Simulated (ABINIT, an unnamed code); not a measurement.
Computed results, one entry a study.

## CsPbCl3 (Pm-3m): modes at Γ and the response to a field

The structure is cubic, space group Pm-3m (No. 221). Conventional cell: a = 5.529 Å, b = 5.529 Å, c = 5.529 Å, α = 90.00°, β = 90.00°, γ = 90.00°. Nearest to Cs lie 12 Cl at 3.91 Å. Nearest to Pb lie 6 Cl at 2.76 Å. Cl has 2 Pb at 2.76 Å and 4 Cs at 3.91 Å nearest. Farther neighbours and most contacts between anions are not listed.

```xyz
5
Lattice="5.5294 0.0000 0.0000 0.0000 5.5294 0.0000 0.0000 0.0000 5.5294" Properties=species:S:1:pos:R:3 pbc="T T T"
Cs    0.0000    0.0000    0.0000
Pb    2.7647    2.7647    2.7647
Cl    2.7647    2.7647    0.0000
Cl    0.0000    2.7647    2.7647
Cl    2.7647    0.0000    2.7647
```

```yaml
method: DFT LDA, scalar-relativistic, plane waves, PseudoDojo norm-conserving pseudopotentials
program: ABINIT 10.8.3
settings_of_one_run: cutoff 24 Ha, 4×4×4 k-mesh, nonlocal form spherical harmonics, fixed occupations, q point (0, 0, 0), field response on, tolvrs 1.00e-10
notes: The field response is not converged in its k mesh. ε∞, the Born charges and what follows from them are probably not converged in the k mesh. These are harmonic frequencies at zero temperature: anharmonic shifts and linewidths and thermal expansion are left out. Spin-orbit coupling is left out, which can matter for the heavy elements here.
space_group_after_relaxation: Pm-3m
volume_per_atom: 33.8 Å³
highest_optical_zone_centre_mode_no_lo_to_term: 167.8 cm⁻¹
lowest_optical_zone_centre_mode: -22.9 cm⁻¹
mean_high_frequency_dielectric_constant_probably_not_converged_in_the_k_mesh: 3.60
largest_born_charge_in_size_third_of_the_trace_probably_not_converged_in_the_k_mesh: 3.98 e
```

At the LDA level the optical modes of CsPbCl3 (Pm-3m) at the zone centre (no LO-TO term) run from 23i to 168 cm⁻¹, so the structure is a saddle point, with 3 modes beyond 10i cm⁻¹ there. The base run prints -0.49 GPa, mostly the error of a finite basis; the relaxation, with a smoothed and higher cutoff, had brought the cell to rest.

## Bismuth (R-3m): zone-centre phonons

Symmetry: R-3m, No. 166, trigonal system. Conventional cell: a = 4.474 Å, b = 4.474 Å, c = 11.602 Å, α = 90.00°, β = 90.00°, γ = 120.00°. Nearest to Bi lie 3 Bi at 3.04 Å.

```
Bi
1.0
     2.23704    1.29155    3.86740
    -2.23704    1.29155    3.86740
     0.00000   -2.58311    3.86740
Bi
2
Direct
  0.23546 0.23546 0.23546
  0.76454 0.76454 0.76454
```

```yaml
method: DFT LDA, scalar-relativistic, plane waves, HGH norm-conserving pseudopotentials
program: ABINIT 10.8.3
settings_of_one_run: cutoff 20 Ha, 10×10×10 k-mesh, nonlocal form spherical harmonics, Gaussian occupations, smearing width 0.01 Ha, q point (0, 0, 0), tolvrs 1.00e-10
notes: The database entry behind the starting cell lists a temperature near 78 K. The program’s warnings: Pseudopotential file pspxc: 1, not equal TO input ixc: 7 
. Spin-orbit coupling is left out, which can matter for the heavy elements here. The HGH files keep few electrons and have no core correction, which is cheap but rough for Bi. In a metal the frequencies hang on the k mesh and the smearing, most of all near Kohn anomalies.
space_group_after_relaxation: R-3m
volume_per_atom: 33.5 Å³
highest_optical_zone_centre_mode_no_lo_to_term: 103.1 cm⁻¹
lowest_optical_zone_centre_mode: 70.8 cm⁻¹
imaginary_optical_modes_at_the_zone_centre_no_q_mesh_in_this_session: none
```

At the LDA level the optical modes of Bismuth (R-3m) at the zone centre run from 71 to 103 cm⁻¹. These are harmonic frequencies at zero temperature: anharmonic shifts and linewidths and thermal expansion are left out.

Wall times in the study that this comes from, which may hold more runs than are used here (LDA), on shared hosts:

| program | run | formula | atoms | k-mesh | cutoff | hardware | wall time |
| --- | --- | --- | --- | --- | --- | --- | --- |
| unnamed code | SCF | Bi | 2 | 6×6×6 | 952.4 eV | 4 threads of Intel Xeon at 2.70GHz | 2 s |
| unnamed code | cell relaxation | Bi | 2 | 9×9×9 | 952.4 eV | 4 threads of Intel Xeon at 2.70GHz | 35 s |
| unnamed code | SCF | CsPbCl3 | 5 | 4×4×4 | 653.1 eV | 4 threads of Intel Xeon at 2.70GHz | 1.9 s |
| unnamed code | cell relaxation | CsPbCl3 | 5 | 4×4×4 | 653.1 eV | 4 threads of Intel Xeon at 2.70GHz | 12 s |

Each time is that of one step. Some steps read the files of earlier runs, which need not all be listed here.

[Host names and launcher messages were left out of these logs when they were recorded.]

[Logs are printed without paths, hosts, clocks, repeated set-up lines and the standing remarks that a program may print on its own settings, such as how far it seeks lower states.]

[Hosts, paths, dates, database ids (printed as entryN), source tags and the programs' standing remarks are cut or masked in the printed files.]
